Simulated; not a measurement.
# Levels of theory for the phonons of MnSi (P2_13), part 2 of 2

Wanted: the same phonon run on MnSi (P2_13) at several levels of theory.

DFT PBEsol, scalar-relativistic, plane waves, PAW (the session's first sound run).

So far, highest optical mode at the zone centre (no LO-TO term) (cm⁻¹): step 5 (phonons at this level, level PBEsol, PAW) 481; step 7 (LDA, PAW, cell volume -2.8 %, other starting moments) 489; step 9 (PBE, PAW, cell volume +3.2 %, other starting moments) 463.

The database entry behind the starting cell differs from later determinations by our own check (0.1 to 0.3 % short, probably kX units), so it need not match the best structure at ambient conditions.

### 10. Relaxation at the next level, level PBE+D3(BJ), PAW, dispersion d3bj

PBE is the common GGA; it tends to give cells a little large. A dispersion correction is added, which pulls weakly bound parts together and so changes the cell and the soft modes. The cell is relaxed at this level first, starting from the base cell; the level goes from PBEsol, PAW to PBE+D3(BJ), PAW. More than one thing changes, so a shift can't be laid on one alone.

This step: DFT PBE+D3(BJ), scalar-relativistic, plane waves, PAW.

The input, input.yaml:

```yaml
crystal:
  lattice:
    - [4.47020341, 0.0, 0.0]
    - [0.0, 4.47020341, 0.0]
    - [0.0, 0.0, 4.47020341]
  atoms:
    - { symbol: Mn, position: [0.1370917753, 0.1370917753, 0.1370917753], spin: 0.98 }
    - { symbol: Mn, position: [0.3629082247, 0.8629082247, 0.6370917753], spin: 0.98 }
    - { symbol: Mn, position: [0.6370917753, 0.3629082247, 0.8629082247], spin: 0.98 }
    - { symbol: Mn, position: [0.8629082247, 0.6370917753, 0.3629082247], spin: 0.98 }
    - { symbol: Si, position: [0.8453578294, 0.8453578294, 0.8453578294] }
    - { symbol: Si, position: [0.6546421706, 0.1546421706, 0.3453578294] }
    - { symbol: Si, position: [0.3453578294, 0.6546421706, 0.1546421706] }
    - { symbol: Si, position: [0.1546421706, 0.3453578294, 0.6546421706] }
kpoints:
  mp_grid: { grid: [8, 8, 8] }
hamiltonian:
  xc: pbe
  dispersion: d3bj
scf:
  occupations: { method: gaussian, width: 0.15 }
output:
  forces: true
  stress: true
  eigenvalues: true
  populations: true
magnetization:
  spin_polarized: true
relax:
  adjacent_minimum: "off"
  f_tol: 0.001
  max_steps: 60
  cell: { stress_tol: 0.01 }
```

Run with:

```bash
$ dft run input.yaml --threads 16 --pin off --max-ram 61440MiB --backend cuda --events-out ev --progress --plain --runs-dir out
```

It took 4.1 s on 1 × NVIDIA GB200 with 16 threads of Arm Neoverse V2, shared host; peak memory 1.1 GiB; 15 s of CPU time.

Little changed from the start: no atom moved by 0.005 Å and no cell edge by 0.1 %.

The volume is 11.17 Å³/atom, +0.1 % against the base level.

### 11. Phonons at this level, level PBE+D3(BJ), PAW, dispersion d3bj

The input, input.yaml:

```yaml
crystal:
  lattice:
    - [4.4712241558, 0.0, 0.0]
    - [0.0, 4.4712241558, 0.0]
    - [0.0, 0.0, 4.4712241558]
  atoms:
    - { symbol: Mn, position: [0.1373173882, 0.1373173882, 0.1373173882], spin: 1.02 }
    - { symbol: Mn, position: [0.3626826118, 0.8626826118, 0.6373173882], spin: 1.02 }
    - { symbol: Mn, position: [0.6373173882, 0.3626826118, 0.8626826118], spin: 1.02 }
    - { symbol: Mn, position: [0.8626826118, 0.6373173882, 0.3626826118], spin: 1.02 }
    - { symbol: Si, position: [0.8455373294, 0.8455373294, 0.8455373294] }
    - { symbol: Si, position: [0.6544626706, 0.1544626706, 0.3455373294] }
    - { symbol: Si, position: [0.3455373294, 0.6544626706, 0.1544626706] }
    - { symbol: Si, position: [0.1544626706, 0.3455373294, 0.6544626706] }
kpoints:
  mp_grid: { grid: [8, 8, 8] }
hamiltonian:
  xc: pbe
  dispersion: d3bj
scf:
  occupations: { method: gaussian, width: 0.15 }
output:
  eigenvalues: true
  populations: true
magnetization:
  spin_polarized: true
phonons:
  method: dfpt
```

Elapsed: 8.6 s, on 1 × NVIDIA GB200 with 16 threads; peak memory 3.8 GiB.

Patterns of degenerate modes are one choice out of their space. The modes at Γ (shares of kinetic energy by element, %):

```csv
mode,frequency (cm⁻¹),symmetry,Mn %,Si %
1,0.0,acoustic,66,34
2,0.0,acoustic,66,34
3,0.0,acoustic,66,34
4,216.1,E,50,50
5,216.1,E,50,50
6,222.2,T,66,34
7,222.2,T,66,34
8,222.2,T,66,34
9,257.6,T,74,26
10,257.6,T,74,26
11,257.6,T,74,26
12,295.1,A,97,3
13,346.7,T,41,59
14,346.7,T,41,59
15,346.7,T,41,59
16,351.4,E,50,50
17,351.4,E,50,50
18,360.4,T,29,71
19,360.4,T,29,71
20,360.4,T,29,71
21,424.5,A,3,97
22,485.6,T,24,76
23,485.6,T,24,76
24,485.6,T,24,76
```

The highest optical mode at the zone centre (no LO-TO term) is 485.6 cm⁻¹, +5.0 cm⁻¹ against the base run, at a volume +0.1 % from the base. Acoustic zeros apart, the lowest mode solved is real, 216 cm⁻¹.

### 12. Side by side

Times are for 1 × NVIDIA GB200 with 16 threads of Arm Neoverse V2, shared host. The series side by side:

```csv
no.,level,highest optical mode at the zone centre (no LO-TO term) (cm⁻¹),volume per atom (Å³),lowest optical zone-centre mode (cm⁻¹),time,memory (GiB)
1,"PBEsol, PAW",480.5,11.17,214.6,9 s,3.7
2,"LDA, PAW",489.1,10.85,212,8.7 s,3.5
3,"PBE, PAW",462.7,11.52,209.2,10 s,3.7
4,"PBE+D3(BJ), PAW",485.6,11.17,216.1,8.6 s,3.8
```

### 13. The ladder

All rungs together, with their cost.

Cost is the CPU time of the rung's last relaxation and its phonon run, without the time of the graphics card. Ladder, by row:

```
          level  volume (Å³/atom)  gap on mesh (eV)  highest optical mode at Γ (cm⁻¹)  lowest solved mode, acoustic zeros apart (cm⁻¹)  highest frequency (cm⁻¹)  zero-point energy (eV/cell)  mean ε∞  core-minutes
    PBEsol, PAW             11.17                 0                             480.5                                            214.6                         –                            –        –             1
       LDA, PAW             10.85                 0                             489.1                                              212                         –                            –        –           1.2
       PBE, PAW             11.52                 0                             462.7                                            209.2                         –                            –        –           1.2
PBE+D3(BJ), PAW             11.17                 0                             485.6                                            216.1                         –                            –        –             1
```

### 14. Summary of results

| Quantity | Value |
| --- | --- |
| highest optical mode at the zone centre (no LO-TO term), PBEsol, PAW | 481 cm⁻¹ |
| highest optical mode at the zone centre (no LO-TO term), LDA, PAW | 489 cm⁻¹ |
| highest optical mode at the zone centre (no LO-TO term), PBE, PAW | 463 cm⁻¹ |
| highest optical mode at the zone centre (no LO-TO term), PBE+D3(BJ), PAW | 486 cm⁻¹ |

In words: Across the rungs the highest optical mode at the zone centre (no LO-TO term) spans 463 cm⁻¹ (PBE, PAW) to 489 cm⁻¹ (LDA, PAW), a spread of 5.5 % of the base value, while the cell spans 10.85 (LDA, PAW) to 11.52 Å³/atom (PBE, PAW). The lowest optical mode at Γ spans 209 cm⁻¹ (PBE, PAW) to 216 cm⁻¹ (PBE+D3(BJ), PAW). The ferromagnetic order comes from parallel starting moments and need not be the ground state. With no gap, or one that is small against the smearing, the frequencies hang on the k mesh and the smearing, most of all near Kohn anomalies. In the phonons the program treats the change of the C6 weights of the dispersion term with coordination only in part. These are harmonic frequencies at zero temperature: anharmonic shifts, linewidths and thermal expansion are left out.

Computed beside measured:

```
                    quantity  measured   PBEsol, PAW      LDA, PAW      PBE, PAW  PBE+D3(BJ), PAW
Raman mode, E (lower) (cm⁻¹)     196.9  215 (+9.0 %)  212 (+7.7 %)  209 (+6.3 %)     216 (+9.7 %)
Raman mode, E (upper) (cm⁻¹)     323.4  347 (+7.3 %)  355 (+9.8 %)  333 (+3.1 %)     351 (+8.7 %)
```

Measured values from arxiv:1401.2003 (2014).

How well it matches: For the Raman mode, of the levels listed nearest comes PBE, PAW (+6.3 %) and farthest PBE+D3(BJ), PAW (+9.7 %). For the Raman mode, of the levels listed nearest comes PBE, PAW (+3.1 %) and farthest LDA, PAW (+9.8 %). 5 further measured lines are left out: they lack a usable label, or no computed mode of their label or degeneracy could be paired (by label, or within 15 % without labels). The magnetic state of these runs (an ordered one) need not be that of the sample, so the match is not graded. Zero-point motion and thermal expansion (measured at up to 17 K) are not in the computed Raman mode.

[Logs are printed without paths, hosts, clocks, repeated set-up lines and the standing remarks that a program may print on its own settings, such as how far it seeks lower states.]

[Hosts, paths, dates, database ids (printed as entryN), source tags and the programs' standing remarks are cut or masked in the printed files.]
